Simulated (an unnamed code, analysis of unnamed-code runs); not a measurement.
**MgSc2S4 (Fd-3m), nudged elastic band: V_S hop (3.5 Å) (q = +2)**

Wanted: path and barrier of a jump of S in MgSc2S4 (Fd-3m) at charge +2. The case: V_S hop (3.5 Å), in a cell of 112 host atoms with 1 S taken out.

Main program and level: unnamed code; plane-wave PAW DFT, PBEsol; nudged elastic band between two relaxed defect structures at fixed charge in a uniform background.

### 1. Set-up

The cell holds 111 atoms: 16 Mg, 32 Sc and 63 S. Its edges and angles: a = 14.963 Å, b = 14.963 Å, c = 14.963 Å, α = 60.0°, β = 60.0°, γ = 60.0°. It derives from MgSc2S4 (space group Fd-3m). Nearest the centre at fractional (0.317, 0.434, 0.816): S23 at 1.75 Å, Sc46 at 1.87 Å, Sc17 at 1.87 Å, S22 at 3.03 Å, S26 at 3.03 Å, Sc75 at 3.17 Å, Sc4 at 3.17 Å, S52 at 3.31 Å. The cell carries charge +2.

The cell's shortest repeat is 15.0 Å.

### 2. Relaxation of the start point, charge +2

The ends come first: from an unrelaxed start the top is counted from too high an energy, and the barrier comes out too low. Small random displacements break the symmetry of the ideal sites, so that the defect can distort if it gains by it. The charge of +2 is set by the electron count, and a uniform background keeps the cell neutral.

qp2_c112k1s.start/input.yaml

```yaml
crystal:
  lattice:
    - [0.0, 10.5807131, 10.5807131]
    - [10.5807131, 0.0, 10.5807131]
    - [10.5807131, 10.5807131, 0.0]
  atoms:
    - { symbol: Mg, position: [0.0, 0.0, 0.0] }
    - { symbol: Mg, position: [0.125, 0.125, 0.125] }
[... 1 atom line left out ...]
    - { symbol: Sc, position: [0.3125, 0.3125, 0.0625] }
[... 2 atom lines left out ...]
    - { symbol: S, position: [0.42537582, 0.19154139, 0.19154139] }
    - { symbol: S, position: [0.43345861, 0.43345861, 0.43345861] }
[... 2 atom lines left out ...]
    - { symbol: S, position: [0.19154139, 0.19154139, 0.19154139] }
[... 2 atom lines left out ...]
    - { symbol: S, position: [0.19154139, 0.42537582, 0.19154139] }
[... 2 atom lines left out ...]
    - { symbol: Sc, position: [0.3125, 0.3125, 0.8125] }
    - { symbol: Sc, position: [0.3125, 0.3125, 0.5625] }
    - { symbol: Sc, position: [0.3125, 0.0625, 0.8125] }
    - { symbol: Sc, position: [0.0625, 0.3125, 0.8125] }
    - { symbol: S, position: [0.42537582, 0.19154139, 0.69154139] }
    - { symbol: S, position: [0.43345861, 0.43345861, 0.93345861] }
    - { symbol: S, position: [0.19962418, 0.43345861, 0.93345861] }
    - { symbol: S, position: [0.19154139, 0.19154139, 0.92537582] }
    - { symbol: S, position: [0.19154139, 0.19154139, 0.69154139] }
    - { symbol: S, position: [0.43345861, 0.19962418, 0.93345861] }
    - { symbol: S, position: [0.19154139, 0.42537582, 0.69154139] }
    - { symbol: Mg, position: [0.0, 0.5, 0.0] }
    - { symbol: Mg, position: [0.125, 0.625, 0.125] }
[... 7 atom lines left out ...]
    - { symbol: S, position: [0.19154139, 0.69154139, 0.42537582] }
[... 1 atom line left out ...]
    - { symbol: S, position: [0.43345861, 0.69962418, 0.43345861] }
[... 3 atom lines left out ...]
    - { symbol: Mg, position: [0.125, 0.625, 0.625] }
    - { symbol: Sc, position: [0.3125, 0.8125, 0.8125] }
    - { symbol: Sc, position: [0.3125, 0.8125, 0.5625] }
    - { symbol: Sc, position: [0.3125, 0.5625, 0.8125] }
    - { symbol: Sc, position: [0.0625, 0.8125, 0.8125] }
    - { symbol: S, position: [0.42537582, 0.69154139, 0.69154139] }
[... 2 atom lines left out ...]
    - { symbol: S, position: [0.19154139, 0.69154139, 0.92537582] }
    - { symbol: S, position: [0.19154139, 0.69154139, 0.69154139] }
[... 2 atom lines left out ...]
    - { symbol: S, position: [0.19154139, 0.92537582, 0.69154139] }
    - { symbol: Mg, position: [0.5, 0.0, 0.0] }
[... 7 atom lines left out ...]
    - { symbol: S, position: [0.69962418, 0.43345861, 0.43345861] }
[... 3 atom lines left out ...]
    - { symbol: S, position: [0.93345861, 0.43345861, 0.19962418] }
[... 2 atom lines left out ...]
    - { symbol: Mg, position: [0.625, 0.125, 0.625] }
[... 1 atom line left out ...]
    - { symbol: Sc, position: [0.8125, 0.3125, 0.5625] }
[... 1 atom line left out ...]
    - { symbol: Sc, position: [0.5625, 0.3125, 0.8125] }
[... 1 atom line left out ...]
    - { symbol: S, position: [0.93345861, 0.43345861, 0.93345861] }
[... 1 atom line left out ...]
    - { symbol: S, position: [0.69154139, 0.19154139, 0.92537582] }
    - { symbol: S, position: [0.69154139, 0.19154139, 0.69154139] }
[... 2 atom lines left out ...]
    - { symbol: S, position: [0.69154139, 0.42537582, 0.69154139] }
    - { symbol: Mg, position: [0.5, 0.5, 0.0] }
[... 13 atom lines left out ...]
    - { symbol: Mg, position: [0.5, 0.5, 0.5] }
    - { symbol: Mg, position: [0.625, 0.625, 0.625] }
[... 4 atom lines left out ...]
    - { symbol: S, position: [0.92537582, 0.69154139, 0.69154139] }
[... 4 atom lines left out ...]
    - { symbol: S, position: [0.93345861, 0.69962418, 0.93345861] }
[... 1 atom line left out ...]
    - { symbol: S, position: [0.69154139, 0.92537582, 0.69154139] }
total_charge: 2
basis:
  ecutwfc: 420
  xc_grid: 2
hamiltonian:
  xc: pbesol
kpoints:
  mp_grid: { grid: [1, 1, 1], shift: [0.25, 0.25, 0.25] }
scf:
  occupations: { method: fixed }
  max_iter: 100
output:
  forces: true
relax:
  f_tol: 0.02
  max_steps: 70
  random_displacement: { amplitude: 0.03, seed: 4102 }
```

The run is started by

```bash
> dft run input.yaml --threads 32 --pin off --max-ram 84787MiB --backend cuda --events-out ev --progress --plain --runs-dir out --max-vram 78GiB
```

Numbers of over 12 decimals in the logs are rounded to 6 here.

The program printed:

```text
[... repeated set-up lines and file paths are left out, and long positions are rounded to six places ...]
The last accepted step is kept in <dir> (removed where the run ends without a failure and the disk answers)
Engine: dft, aarch64-unknown-linux-gnu
Pseudopotentials: kind: paw
Pseudopotential: Mg, paw, valence charge 10, recommended cutoff 420 eV (normal), Mg.paw
Pseudopotential: Sc, paw, valence charge 11, recommended cutoff 420 eV (normal), Sc.paw
Pseudopotential: S, paw, valence charge 6, recommended cutoff 420 eV (normal), S.paw
Functional definition: PBEsol
  exchange = pbesol_x
  correlation = pbesol_c
[...]
Crystal: 111 atoms, lattice volume = 2369.053 Å³
Basis set: ecut = 420 eV, 45911 PW (Γ), exchange–correlation on 216×216×216 points (8 copies of the dense FFT grid, shifted against one another)
Bands: 555, of which v1, the nominal top of the filled ones, is band 444 counted from 1 (443 counted from 0)
Symmetry: 1 space group operations
k-points: 1
Non-local potential: Mg, projectors of the file, l = 0: 3, l = 1: 2, l = 2: 1
Non-local potential: Sc, projectors of the file, l = 0: 3, l = 1: 2, l = 2: 3, l = 3: 1
Non-local potential: S, projectors of the file, l = 0: 2, l = 1: 2, l = 2: 2
PAW form: soft (Blöchl's): semilocal exchange-correlation on the pseudo side does not see the compensation charge
PAW frozen core: Mg, regenerated for the run's functional, and the local potential with it (the file was generated under x = pbe(κ = 0.804, μ = 0.219515), c = pbe(β = 0.066725))
PAW frozen core: Sc, regenerated for the run's functional, and the local potential with it (the file was generated under x = pbe(κ = 0.804, μ = 0.219515), c = pbe(β = 0.066725))
PAW frozen core: S, regenerated for the run's functional, and the local potential with it (the file was generated under x = pbe(κ = 0.804, μ = 0.219515), c = pbe(β = 0.066725))
PAW one-centre angular grid: Mg, 110 points (default); XC on 64 Gauss nodes
PAW one-centre angular grid: Sc, 590 points (default); XC on 64 Gauss nodes
PAW one-centre angular grid: S, 110 points (default); XC on 64 Gauss nodes
Initial density: superposition of atomic densities (neutral atoms scaled as one to the charged cell's electrons: chi_scale 0, normalization atom), corrected by the library's trained network
Initial wavefunctions: pseudopotential atomic-orbital guess
[...]
Functional: x = pbesol(κ = 0.804, μ = 0.123457), c = pbesol(β = 0.046)
SCF iter   1: F=—  HF=-154118.053847 eV  |F-HF|=—  |Δ(HF+E_count)|=         —  Δρ=6.33e-3  dr2=3.52e0  ethr=1.77e-3  ⟨swp⟩=6.0  Hψ=1766  notcnv=0  defer=109
preconditioner: auto → Resta (q_TF=auto, 2.317 Å⁻¹)  ε∞=6.4  [insulator: Δε(μ)=0.947 eV  Ē_g=7.349 eV  n_scr=530 (ndim 8)  ℏωp=17.1 eV  f_vac=0.021  ε∞_Penn≈6.4]
SCF iter   2: F=—  HF=-154117.438510 eV  |F-HF|=—  |Δ(HF+E_count)|=   6.15e-1  Δρ=2.74e-3  dr2=7.07e-1  ethr=3.97e-4  ⟨swp⟩=3.0  Hψ=662  notcnv=0  defer=109
[...]
SCF iter   8: F=-154117.266088 eV  HF=-154117.266093 eV  |F-HF|=4.45e-6  |Δ(HF+E_count)|=   3.03e-6  Δρ=1.22e-5  dr2=8.36e-6  ethr=1.13e-9  ⟨swp⟩=2.0  Hψ=1879  notcnv=0
SCF 1 converged in 8 iterations: F = -154117.266088 eV  dr2 = 8.36e-6
  greatest PAW one-centre occupation: 1.000 electrons in one spin orbital (limit 2), on the Mg atom at site 98 (counted from 0), in its partial waves of l = 0
relax step   1: F+E_penalty+E_count = -154117.26608836 eV  Δ(F+E_penalty+E_count) = +0.000e0 eV  max|allowed force component| = 2.323e0 eV/Å  Δτ_max = 0.0000 Å  (8 SCF iters, dr2 threshold 1.00e-5 eV, accepted)
[... the SCF cycles and remarks between the steps are left out from here to the last step ...]
relax step   2: F+E_penalty+E_count = -154118.84414452 eV  Δ(F+E_penalty+E_count) = -1.578e0 eV  max|allowed force component| = 6.001e-1 eV/Å  Δτ_max = 0.1995 Å  (6 SCF iters, dr2 threshold 1.00e-4 eV, accepted)
relax step   3: F+E_penalty+E_count = -154119.31283101 eV  Δ(F+E_penalty+E_count) = -4.687e-1 eV  max|allowed force component| = 3.109e-1 eV/Å  Δτ_max = 0.1974 Å  (7 SCF iters, dr2 threshold 2.25e-5 eV, accepted)
relax step   4: F+E_penalty+E_count = -154119.46405580 eV  Δ(F+E_penalty+E_count) = -1.512e-1 eV  max|allowed force component| = 1.989e-1 eV/Å  Δτ_max = 0.1920 Å  (8 SCF iters, dr2 threshold 6.45e-6 eV, accepted)
relax step   5: F+E_penalty+E_count = -154119.52791276 eV  Δ(F+E_penalty+E_count) = -6.386e-2 eV  max|allowed force component| = 1.390e-1 eV/Å  Δτ_max = 0.1950 Å  (7 SCF iters, dr2 threshold 1.06e-5 eV, accepted)
relax step   6: F+E_penalty+E_count = -154119.57742404 eV  Δ(F+E_penalty+E_count) = -4.951e-2 eV  max|allowed force component| = 1.209e-1 eV/Å  Δτ_max = 0.1933 Å  (7 SCF iters, dr2 threshold 7.91e-6 eV, accepted)
relax step   7: F+E_penalty+E_count = -154119.62816858 eV  Δ(F+E_penalty+E_count) = -5.074e-2 eV  max|allowed force component| = 1.247e-1 eV/Å  Δτ_max = 0.1951 Å  (7 SCF iters, dr2 threshold 7.14e-6 eV, accepted)
relax step   8: F+E_penalty+E_count = -154119.68207346 eV  Δ(F+E_penalty+E_count) = -5.390e-2 eV  max|allowed force component| = 1.242e-1 eV/Å  Δτ_max = 0.1951 Å  (7 SCF iters, dr2 threshold 1.18e-5 eV, accepted)
relax step   9: F+E_penalty+E_count = -154119.73305260 eV  Δ(F+E_penalty+E_count) = -5.098e-2 eV  max|allowed force component| = 9.350e-2 eV/Å  Δτ_max = 0.1950 Å  (6 SCF iters, dr2 threshold 1.53e-5 eV, accepted)
relax step  10: F+E_penalty+E_count = -154119.76043786 eV  Δ(F+E_penalty+E_count) = -2.739e-2 eV  max|allowed force component| = 4.378e-2 eV/Å  Δτ_max = 0.1950 Å  (7 SCF iters, dr2 threshold 4.96e-6 eV, accepted)
relax step  11: F+E_penalty+E_count = -154119.76023347 eV  Δ(F+E_penalty+E_count) = +2.044e-4 eV  max|allowed force component| = 9.695e-2 eV/Å  Δτ_max = 0.0216 Å  (6 SCF iters, dr2 threshold 4.20e-7 eV, rejected (line search))
relax step  12: F+E_penalty+E_count = -154119.76426483 eV  Δ(F+E_penalty+E_count) = -3.827e-3 eV  max|allowed force component| = 2.195e-2 eV/Å  Δτ_max = 0.0105 Å  (7 SCF iters, accepted)
[...]
relax step  13: F+E_penalty+E_count = -154119.76684986 eV  Δ(F+E_penalty+E_count) = -2.585e-3 eV  max|allowed force component| = 1.129e-2 eV/Å  Δτ_max = 0.0157 Å  (8 SCF iters, accepted)
[...]
- { symbol: S, position: [0.432848, 0.935016, 0.697231] }
    - { symbol: S, position: [0.191051, 0.924955, 0.692713] }
    - { symbol: Mg, position: [0.499296, 0.002018, -0.000711] }
    - { symbol: Mg, position: [0.623833, 0.120639, 0.135046] }
    - { symbol: Sc, position: [0.812199, 0.312339, 0.316350] }
    - { symbol: Sc, position: [0.809392, 0.317473, 0.063743] }
    - { symbol: Sc, position: [0.812166, 0.063834, 0.311784] }
    - { symbol: Sc, position: [0.558998, 0.312468, 0.316226] }
    - { symbol: S, position: [0.922329, 0.195755, 0.191737] }
    - { symbol: S, position: [0.932440, 0.431775, 0.436261] }
    - { symbol: S, position: [0.696505, 0.432946, 0.437706] }
    - { symbol: S, position: [0.690838, 0.191795, 0.426326] }
    - { symbol: S, position: [0.690194, 0.195830, 0.191703] }
    - { symbol: S, position: [0.932441, 0.199687, 0.436196] }
    - { symbol: S, position: [0.934021, 0.433383, 0.199512] }
    - { symbol: S, position: [0.683793, 0.432854, 0.199598] }
    - { symbol: Mg, position: [0.501419, 0.000684, 0.497467] }
    - { symbol: Mg, position: [0.623656, 0.127071, 0.625641] }
    - { symbol: Sc, position: [0.815923, 0.312971, 0.812560] }
    - { symbol: Sc, position: [0.810303, 0.312561, 0.564738] }
    - { symbol: Sc, position: [0.815761, 0.058702, 0.812564] }
    - { symbol: Sc, position: [0.578206, 0.295587, 0.830674] }
    - { symbol: S, position: [0.924709, 0.191298, 0.692731] }
    - { symbol: S, position: [0.932266, 0.435694, 0.932448] }
    - { symbol: S, position: [0.699487, 0.435617, 0.932499] }
    - { symbol: S, position: [0.701412, 0.182318, 0.934030] }
    - { symbol: S, position: [0.686858, 0.192835, 0.697697] }
    - { symbol: S, position: [0.931146, 0.200758, 0.937248] }
    - { symbol: S, position: [0.934765, 0.433106, 0.697230] }
    - { symbol: S, position: [0.686996, 0.422685, 0.697798] }
    - { symbol: Mg, position: [0.499303, 0.499566, -0.000910] }
    - { symbol: Mg, position: [0.630934, 0.631230, 0.106649] }
    - { symbol: Sc, position: [0.812098, 0.812361, 0.311835] }
    - { symbol: Sc, position: [0.809267, 0.809504, 0.063807] }
    - { symbol: Sc, position: [0.812202, 0.559203, 0.316469] }
    - { symbol: Sc, position: [0.558955, 0.812449, 0.316454] }
    - { symbol: S, position: [0.922234, 0.690301, 0.191756] }
    - { symbol: S, position: [0.934359, 0.934615, 0.431004] }
    - { symbol: S, position: [0.699884, 0.934646, 0.431019] }
    - { symbol: S, position: [0.690807, 0.691069, 0.426505] }
    - { symbol: S, position: [0.683523, 0.683762, 0.199981] }
    - { symbol: S, position: [0.934388, 0.700145, 0.431015] }
    - { symbol: S, position: [0.933411, 0.933666, 0.199368] }
    - { symbol: S, position: [0.690047, 0.922484, 0.191745] }
    - { symbol: Mg, position: [0.546565, 0.546782, 0.360382] }
    - { symbol: Mg, position: [0.623477, 0.623719, 0.625872] }
    - { symbol: Sc, position: [0.814181, 0.814435, 0.807602] }
    - { symbol: Sc, position: [0.813441, 0.813698, 0.559303] }
    - { symbol: Sc, position: [0.814241, 0.563859, 0.807536] }
    - { symbol: Sc, position: [0.563609, 0.814493, 0.807533] }
    - { symbol: S, position: [0.927230, 0.692512, 0.687806] }
    - { symbol: S, position: [0.930909, 0.931141, 0.937255] }
    - { symbol: S, position: [0.699469, 0.932436, 0.932537] }
    - { symbol: S, position: [0.694742, 0.695002, 0.915202] }
    - { symbol: S, position: [0.692288, 0.692539, 0.687871] }
    - { symbol: S, position: [0.932185, 0.699714, 0.932536] }
    - { symbol: S, position: [0.934732, 0.934978, 0.697304] }
    - { symbol: S, position: [0.692253, 0.927483, 0.687813] }
```

Elapsed: 13 s, on 1 × NVIDIA GB200 with 32 threads of Arm Neoverse V2, shared host; peak memory 1.7 GiB.

The steps of the relaxation:

```tsv
step	energy less that of the first step (eV)	largest force component (eV/Å)
1	0.0000	2.3235
2	-1.5781	0.6001
3	-2.0467	0.3109
4	-2.1980	0.1989
5	-2.2618	0.1390
6	-2.3113	0.1209
7	-2.3621	0.1247
8	-2.4160	0.1242
9	-2.4670	0.0935
10	-2.4943	0.0438
11	-2.4941	0.0969
12	-2.4982	0.0219
13	-2.5008	0.0113
```

Relaxation step 11 was tried and not accepted.

The atoms that moved most (Å, from the sites as typed, ahead of the random displacement):

```tsv
atom	dx	dy	dz	length
Mg98	-0.984	-0.984	0.988	1.706
Sc75	0.012	0.359	-0.013	0.360
Sc46	0.359	0.012	-0.013	0.359
Sc17	0.011	0.011	-0.352	0.352
Mg85	-0.130	-0.130	0.129	0.225
S79	-0.008	0.197	0.007	0.197
S51	0.196	-0.008	0.007	0.197
S24	-0.008	-0.008	-0.191	0.191
```

Neighbours of S23 at the end:

```tsv
atom	distance (Å)
Mg28	2.477
Sc17	2.538
Sc46	2.539
Sc4	2.592
S22	3.434
S26	3.435
S52	3.616
S27	3.617
```

Numbers from this step:

- free energy: -154119.7668 eV
- r.m.s. move of the farther half of the atoms: 0.06605 Å
- largest move from the ideal geometry of this structure, a common shift of the far atoms taken out: 1.709 Å

The relaxation gained 2.501 eV and ended with a largest force component of 0.011 eV/Å.

(Part 1 of 3 ends here.)

[Logs are printed without paths, hosts, clocks, repeated set-up lines and the standing remarks that a program may print on its own settings, such as how far it seeks lower states.]

[Hosts, paths, dates, database ids (printed as entryN), source tags and the programs' standing remarks are cut or masked in the printed files.]
